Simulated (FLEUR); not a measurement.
# Collinear magnetic orders of GdAg with FLEUR, part 2 of 3

Wanted: the moments of GdAg and the energy of each order that was tried.

FLEUR MaX-R8.1; PBE with U = 6.7 eV, J = 0.7 eV on Gd f; all-electron FLAPW, Dirac cores, scalar-relativistic bands.

So far, largest spin moment in the muffin-tin sphere (μB): step 2 (run 1 (ferro +)) 7.12.

### 3. Start 2: antiferro q=(0,1/2,1/2) +-

Another pattern of signs weighs the neighbour shells otherwise.

The cell is doubled to 4 atoms to hold this order. The mesh is halved along the doubled vector, so that both cells sample the same points. The k list default-1 (kpts.xml, not shown) is a Γ-centred 6×3×6 mesh.

Contents of inp.xml:

```
<?xml version="1.0" encoding="UTF-8" standalone="no"?>
<fleurInput fleurInputVersion="0.39">
   <comment>
      GdAg
   </comment>
   <calculationSetup>
      <cutoffs Kmax="3.6" Gmax="10.8" GmaxXC="10.8" numbands="0"/>
      <scfLoop itmax="130" minDistance="0.0001" maxIterBroyd="15" imix="Anderson" alpha="0.05" precondParam="0.0" spinf="2.0" sdNocoIR="T"/>
      <coreElectrons ctail="T" frcor="F" kcrel="0" coretail_lmax="0"/>
      <xcFunctional name="pbe" relativisticCorrections="F"/>
      <magnetism jspins="2"/>
      <soc l_soc="F" theta="0.0" phi="0.0" spav="F"/>
      <expertModes spex="0" secvar="F"/>
      <geometryOptimization l_f="F" forcealpha="1.0" forcemix="BFGS" epsdisp="0.00001" epsforce="0.00001"/>
      <ldaU l_linMix="F" mixParam="0.05" spinf="1.0"/>
   </calculationSetup>
   <cell>
      <bzIntegration valenceElectrons="70.0" mode="hist" fermiSmearingEnergy="0.00110248">
         <kPointListSelection listName="default-1"/>
         <xi:include xmlns:xi="http://www.w3.org/2001/XInclude" href="kpts.xml"> </xi:include>
      </bzIntegration>
      <xi:include xmlns:xi="http://www.w3.org/2001/XInclude" href="sym.xml"> </xi:include>
      <bulkLattice scale="1.0">
         <bravaisMatrix>
            <row-1>    6.9031695331637994     0.0000000000000000     0.0000000000000000</row-1>
            <row-2>    0.0000000000000000    13.8063390663275989     0.0000000000000000</row-2>
            <row-3>    0.0000000000000000     6.9031695331637994     6.9031695331637994</row-3>
         </bravaisMatrix>
      </bulkLattice>
   </cell>
   <atomSpecies>
      <species name="Gadolinium7.001" element="Gd" atomicNumber="64">
         <mtSphere radius="2.8" gridPoints="925" logIncrement="0.014"/>
         <atomicCutoffs lmax="10" lnonsphr="8"/>
         <electronConfig flipSpins="F">
            <coreConfig>(1s1/2) (2s1/2) (2p1/2) (2p3/2) (3s1/2) (3p1/2) (3p3/2) (4s1/2) (3d3/2) (3d5/2) (4p1/2) (4p3/2) (4d3/2) (4d5/2)</coreConfig>
            <valenceConfig>(5s1/2) (5p1/2) (5p3/2) (6s1/2) (4f5/2) (4f7/2) (5d3/2) (5d5/2)</valenceConfig>
            <stateOccupation state="(4f5/2)" spinUp="2.5005" spinDown="0.4995"/>
            <stateOccupation state="(4f7/2)" spinUp="4.0" spinDown="0.0"/>
            <stateOccupation state="(5d3/2)" spinUp="0.4" spinDown="0.0"/>
            <stateOccupation state="(5d5/2)" spinUp="0.6" spinDown="0.0"/>
         </electronConfig>
         <energyParameters s="6" p="6" d="5" f="4"/>
         <ldaU l="3" U="6.7" J="0.7" l_amf="F"/>
         <lo type="SCLO" l="0" n="5" eDeriv="0"/>
         <lo type="SCLO" l="1" n="5" eDeriv="0"/>
      </species>
      <species name="Gadolinium-7.001" element="Gd" atomicNumber="64">
         <mtSphere radius="2.8" gridPoints="925" logIncrement="0.014"/>
         <atomicCutoffs lmax="10" lnonsphr="8"/>
         <electronConfig flipSpins="F">
            <coreConfig>(1s1/2) (2s1/2) (2p1/2) (2p3/2) (3s1/2) (3p1/2) (3p3/2) (4s1/2) (3d3/2) (3d5/2) (4p1/2) (4p3/2) (4d3/2) (4d5/2)</coreConfig>
            <valenceConfig>(5s1/2) (5p1/2) (5p3/2) (6s1/2) (4f5/2) (4f7/2) (5d3/2) (5d5/2)</valenceConfig>
            <stateOccupation state="(4f5/2)" spinUp="0.4995" spinDown="2.5005"/>
            <stateOccupation state="(4f7/2)" spinUp="0.0" spinDown="4.0"/>
            <stateOccupation state="(5d3/2)" spinUp="0.0" spinDown="0.4"/>
            <stateOccupation state="(5d5/2)" spinUp="0.0" spinDown="0.6"/>
         </electronConfig>
         <energyParameters s="6" p="6" d="5" f="4"/>
         <ldaU l="3" U="6.7" J="0.7" l_amf="F"/>
         <lo type="SCLO" l="0" n="5" eDeriv="0"/>
         <lo type="SCLO" l="1" n="5" eDeriv="0"/>
      </species>
      <species name="Silver (Ag)" element="Ag" atomicNumber="47">
         <mtSphere radius="2.8" gridPoints="925" logIncrement="0.014"/>
         <atomicCutoffs lmax="10" lnonsphr="8"/>
         <electronConfig flipSpins="F">
            <coreConfig>(1s1/2) (2s1/2) (2p1/2) (2p3/2) (3s1/2) (3p1/2) (3p3/2) (4s1/2) (3d3/2) (3d5/2)</coreConfig>
            <valenceConfig>(4p1/2) (4p3/2) (5s1/2) (4d3/2) (4d5/2)</valenceConfig>
            <stateOccupation state="(5s1/2)" spinUp="0.500000" spinDown="0.500000"/>
         </electronConfig>
         <energyParameters s="5" p="5" d="4" f="4"/>
         <lo type="SCLO" l="1" n="4" eDeriv="0"/>
      </species>
   </atomSpecies>
   <atomGroups>
      <atomGroup species="Gadolinium7.001">
         <relPos label="                   1">1.000/2.000 .0000000000 1.000/2.000</relPos>
         <force calculate="T" relaxXYZ="TTT"/>
      </atomGroup>
      <atomGroup species="Gadolinium-7.001">
         <relPos label="                   2">1.000/2.000 1.000/2.000 1.000/2.000</relPos>
         <force calculate="T" relaxXYZ="TTT"/>
      </atomGroup>
      <atomGroup species="Silver (Ag)">
         <relPos label="                   3">.0000000000 .0000000000 .0000000000</relPos>
         <relPos label="                   4">.0000000000 1.000/2.000 .0000000000</relPos>
         <force calculate="T" relaxXYZ="TTT"/>
      </atomGroup>
   </atomGroups>
   <output dos="F" band="F" slice="F">
      <bandDOS minEnergy="-.5*Htr" maxEnergy="0.5*Htr" sigma="0.015" storeEVData="T"/>
      <plotting iplot="0" polar="F">
         <plot TwoD="T" vec1="  1.0  0.0  0.0" vec2="  0.0  1.0  0.0" vec3="  0.0  0.0  1.0" zero="  0.0  0.0  0.0" file="plot"/>
      </plotting>
      <moessbauerParams electricFieldGradient="F" isomerShift="F" coreHyperfine="F" valenceHyperfine="F"/>
   </output>
</fleurInput>
```

Contents of crystal.txt:

```
GdAg
&input film=F cartesian=F /
3.65300000000  0.00000000000  0.00000000000
0.00000000000  7.30600000000  0.00000000000
0.00000000000  3.65300000000  3.65300000000
1.8897261246
1.0 1.0 1.0

4
64 0.50000000000  0.00000000000  0.50000000000 : 7.001
64 0.50000000000  0.50000000000  0.50000000000 : -7.001
47 0.00000000000  0.00000000000  0.00000000000
47 0.00000000000  0.50000000000  0.00000000000

&kpt div1=6 div2=3 div3=6 gamma=T /
```

The run is started by

```
$ OMP_NUM_THREADS=1 inpgen -f crystal.txt > inpgen.log  # inp.xml is then edited as shown
$ OMP_NUM_THREADS=1 mpirun -n 4 fleur_MPI > fleur.log
```

Log:

```text
[banner, memory and clock lines left out]
Welcome to FLEUR        (www.flapw.de)
      MaX-Release 8.1          (www.max-centre.eu)

 ========== k-point set info ==========
 Selected k-point list: default-1
 k-point list type: mesh
 6 x 3 x 6
 Number of k points: 32

 ------------Calculation Setup---------------------------
 Number of PE/node        :            4
 Number of OMP-threads    :            1
 k-points in parallel     :            4
 pe's per k-point         :            1
 No of k-point loops      :            8
 Eigenvalue solver        :       lapack
 Number of basis functions:          560
 Approximate size of matrices (H+S) per k-point:         0.005 GB
 Iteration:     1   Distance:      22.82826826 me/bohr^3
 Iteration:     2   Distance:      21.76689305 me/bohr^3
 Iteration:     3   Distance:      14.21318550 me/bohr^3
 Iteration:     4   Distance:       8.98322187 me/bohr^3
 Iteration:     5   Distance:       1.54523081 me/bohr^3
 Iteration:     6   Distance:       0.58494816 me/bohr^3
 Iteration:     7   Distance:       0.74278199 me/bohr^3
 Iteration:     8   Distance:       0.10039572 me/bohr^3
 Iteration:     9   Distance:       0.10205023 me/bohr^3
 Iteration:    10   Distance:       0.05715616 me/bohr^3
 Iteration:    11   Distance:       0.01425846 me/bohr^3
 Iteration:    12   Distance:       0.00626800 me/bohr^3
 Iteration:    13   Distance:       0.00126861 me/bohr^3
 Iteration:    14   Distance:       0.00119118 me/bohr^3
 Iteration:    15   Distance:       0.00071129 me/bohr^3
 Iteration:    16   Distance:       0.00057721 me/bohr^3
 Iteration:    17   Distance:       0.00021494 me/bohr^3
 Iteration:    18   Distance:       0.00006484 me/bohr^3

 ********************************************************************
 Run finished successfully
 Stop message:
   all done
 ********************************************************************

--- out.xml (last complete iteration) ---
<iteration numberForCurrentRun="   18" overallNumber="   18">
         [... left out ...]
         <bandgap value="0.0029745471" units="eV"/>
         <sumValenceSingleParticleEnergies value="-27.8292026542" units="Htr"/>
         <FermiEnergy value="0.3052022097" units="Htr"/>
         <valenceDensity>
            <mtCharges spin="1">
               <mtCharge atomType="1" total="11.5909894" s="1.1142951" p="2.9911165" d="0.5104241" f="6.9725843"/>
               <mtCharge atomType="2" total="4.3611160" s="1.0956930" p="2.9572978" d="0.2835347" f="0.0220648"/>
               <mtCharge atomType="3" total="8.2515501" s="0.3691470" p="3.2195270" d="4.6562492" f="0.0046937"/>
            </mtCharges>
            <mtCharges spin="2">
               <mtCharge atomType="1" total="4.3611160" s="1.0956930" p="2.9572978" d="0.2835347" f="0.0220648"/>
               <mtCharge atomType="2" total="11.5909894" s="1.1142951" p="2.9911165" d="0.5104241" f="6.9725843"/>
               <mtCharge atomType="3" total="8.2515501" s="0.3691470" p="3.2195270" d="4.6562492" f="0.0046937"/>
            </mtCharges>
            <spinDependentCharge spin="1" total="35.0000000" interstitial="2.5447944" mtSpheres="32.4552056"/>
            <spinDependentCharge spin="2" total="35.0000000" interstitial="2.5447944" mtSpheres="32.4552056"/>
            <totalCharge value="70.0000000000"/>
         </valenceDensity>
         [... left out ...]
         <magneticMomentsInMTSpheres units="muBohr">
            <globalMagMoment atomType="1" vec="0.00000   0.00000   7.22987"/>
            <localMagMoment atomType="1" vec="0.00000   0.00000   7.22987"/>
            <globalMagMoment atomType="2" vec="0.00000   0.00000  -7.22987"/>
            <localMagMoment atomType="2" vec="0.00000   0.00000  -7.22987"/>
            <globalMagMoment atomType="3" vec="0.00000   0.00000   0.00000"/>
            <localMagMoment atomType="3" vec="0.00000   0.00000   0.00000"/>
         </magneticMomentsInMTSpheres>
         [... left out ...]
         <totalEnergy value="   -33195.7655522592" units="Htr">
            <sumOfEigenvalues value="   -20254.5851832950">
               <coreElectrons value="-20226.7559806408"/>
               <valenceElectrons value="-27.8292026542"/>
            </sumOfEigenvalues>
            <densityCoulombPotentialIntegral value="-54941.0158767538"/>
            <densityEffectivePotentialIntegral value="-55985.6411867734"/>
            <chargeDenXCDenIntegral value="-799.7743143902"/>
            <FockExchangeEnergyValence value="0.0000000000"/>
            <FockExchangeEnergyCore value="0.0000000000"/>
         [... left out ...]
            <dftUCorrection value="-1.5314216972"/>
            <tkbTimesEntropy value="0.0003032390"/>
            <freeEnergy value="-33195.7658554982"/>
            <extrapolationTo0K value="-33195.7657038787"/>
         </totalEnergy>
         [... left out ...]
         <ldaUDensityMatrixConvergence>
            <distance spin="1" distance="0.000001"/>
            <distance spin="2" distance="0.000001"/>
         </ldaUDensityMatrixConvergence>
         <densityConvergence units="me/bohr^3">
            <chargeDensity spin="1" distance="0.0000452517"/>
            <chargeDensity spin="2" distance="0.0000452515"/>
            <overallChargeDensity distance="0.0000631399"/>
            <spinDensity distance="0.0000648397"/>
         </densityConvergence>
      </iteration>
```

Wall time 66 s (4 MPI ranks of Arm Neoverse V1, shared host); peak memory 0.41 GiB; 4.4 min of CPU time.

Spin moment in the muffin-tin sphere by atom:

```
atom  spin moment in the muffin-tin sphere (μB)
 Gd1                                       7.23
 Gd2                                      -7.23
 Ag3                                       0.00
 Ag4                                       0.00
```

Numbers from this step:

```yaml
free_energy: -903302.8064 eV
program_s_band_gap_on_this_mesh_in_a_metal_only_a_level_spacing: 0.002975 eV
magnetization: 0 μB
final_state: antiferromagnetic
```

It lies 32.9 meV a seeded atom under the first start, and its largest moment is 7.23 μB against 7.12 μB.

### 4. Start 3: antiferro q=(0,0,1/2) +-

Another pattern of signs weighs the neighbour shells otherwise.

The cell is doubled to 4 atoms to hold this order. The mesh is halved along the doubled vector, so that both cells sample the same points. The k list default-1 (kpts.xml, not shown) is a Γ-centred 6×6×3 mesh.

Edit inp.xml of step 3 so:

```diff
@@ -25,4 +25,4 @@
             <row-1>    6.9031695331637994     0.0000000000000000     0.0000000000000000</row-1>
-            <row-2>    0.0000000000000000    13.8063390663275989     0.0000000000000000</row-2>
-            <row-3>    0.0000000000000000     6.9031695331637994     6.9031695331637994</row-3>
+            <row-2>    0.0000000000000000     6.9031695331637994     0.0000000000000000</row-2>
+            <row-3>    0.0000000000000000     0.0000000000000000    13.8063390663275989</row-3>
          </bravaisMatrix>
@@ -77,3 +77,3 @@
       <atomGroup species="Gadolinium7.001">
-         <relPos label="                   1">1.000/2.000 .0000000000 1.000/2.000</relPos>
+         <relPos label="                   1">1.000/2.000 1.000/2.000 .0000000000</relPos>
          <force calculate="T" relaxXYZ="TTT"/>
@@ -85,4 +85,4 @@
       <atomGroup species="Silver (Ag)">
-         <relPos label="                   3">.0000000000 .0000000000 .0000000000</relPos>
-         <relPos label="                   4">.0000000000 1.000/2.000 .0000000000</relPos>
+         <relPos label="                   3">.0000000000 .0000000000 -1.000/4.000</relPos>
+         <relPos label="                   4">.0000000000 .0000000000 1.000/4.000</relPos>
          <force calculate="T" relaxXYZ="TTT"/>
```

Contents of crystal.txt:

```
GdAg
&input film=F cartesian=F /
3.65300000000  0.00000000000  0.00000000000
0.00000000000  3.65300000000  0.00000000000
0.00000000000  0.00000000000  7.30600000000
1.8897261246
1.0 1.0 1.0

4
64 0.50000000000  0.50000000000  0.25000000000 : 7.001
64 0.50000000000  0.50000000000  0.75000000000 : -7.001
47 0.00000000000  0.00000000000  0.00000000000
47 0.00000000000  0.00000000000  0.50000000000

&kpt div1=6 div2=6 div3=3 gamma=T /
```

Log:

```text
[banner, memory and clock lines left out]
Welcome to FLEUR        (www.flapw.de)
      MaX-Release 8.1          (www.max-centre.eu)

 ========== k-point set info ==========
 Selected k-point list: default-1
 k-point list type: mesh
 6 x 6 x 3
 Number of k points: 20

 [... set-up left out ...]
 Iteration:     1   Distance:      22.80133612 me/bohr^3
 Iteration:     2   Distance:      21.74450960 me/bohr^3
 Iteration:     3   Distance:      14.20106913 me/bohr^3
 Iteration:     4   Distance:       9.05785108 me/bohr^3
 Iteration:     5   Distance:       1.54929972 me/bohr^3
[...]
[... left out ...]
            <freeEnergy value="-33195.7649608727"/>
            <extrapolationTo0K value="-33195.7648451518"/>
         </totalEnergy>
         [... left out ...]
         <ldaUDensityMatrixConvergence>
            <distance spin="1" distance="0.000001"/>
            <distance spin="2" distance="0.000001"/>
         </ldaUDensityMatrixConvergence>
         <densityConvergence units="me/bohr^3">
            <chargeDensity spin="1" distance="0.0000285645"/>
            <chargeDensity spin="2" distance="0.0000288083"/>
            <overallChargeDensity distance="0.0000445527"/>
            <spinDensity distance="0.0000361491"/>
         </densityConvergence>
      </iteration>
```

The job ended after 43 s (4 MPI ranks; peak memory 0.33 GiB).

Spin moment in the muffin-tin sphere by atom:

```
atom  spin moment in the muffin-tin sphere (μB)
 Gd1                                       7.19
 Gd2                                      -7.19
 Ag3                                       0.00
 Ag4                                       0.00
```

Numbers from this step:

- free energy: -903302.7821 eV
- magnetization: 0 μB
- final state: antiferromagnetic

It lies 20.7 meV a seeded atom under the first start, and its largest moment is 7.19 μB against 7.12 μB.

### 5. Ranking

Free energies are divided by the number of seeded atoms, so that cells of unlike size compare. Wavevectors q in the names are fractions of the primitive cell's reciprocal vectors.

Orders:

```
                     start        final state  typed order kept  energy over the lowest (meV a seeded atom)  largest sphere moment (μB)  net moment (μB a primitive cell)  mesh matched  CPU time (s)
                   ferro +      ferromagnetic               yes                                       32.88                       7.123                             7.203           yes         73.17
antiferro q=(0,1/2,1/2) +-  antiferromagnetic               yes                                           0                        7.23                                 0           yes           264
  antiferro q=(0,0,1/2) +-  antiferromagnetic               yes                                       12.17                       7.193                                 0           yes         170.6
```

[end of part 2 of 3]

[Logs and program files are shortened in this print: banners, set-up blocks, solver, clock and traceback lines can be left out without a mark of their own.]

[Logs are printed without paths, hosts, clocks, repeated set-up lines and the standing remarks that a program may print on its own settings, such as how far it seeks lower states.]

[Hosts, paths, dates, database ids (printed as entryN), source tags and the programs' standing remarks are cut or masked in the printed files.]

[Where a cell is said to come from a database of computed structures, the database is the Materials Project.]
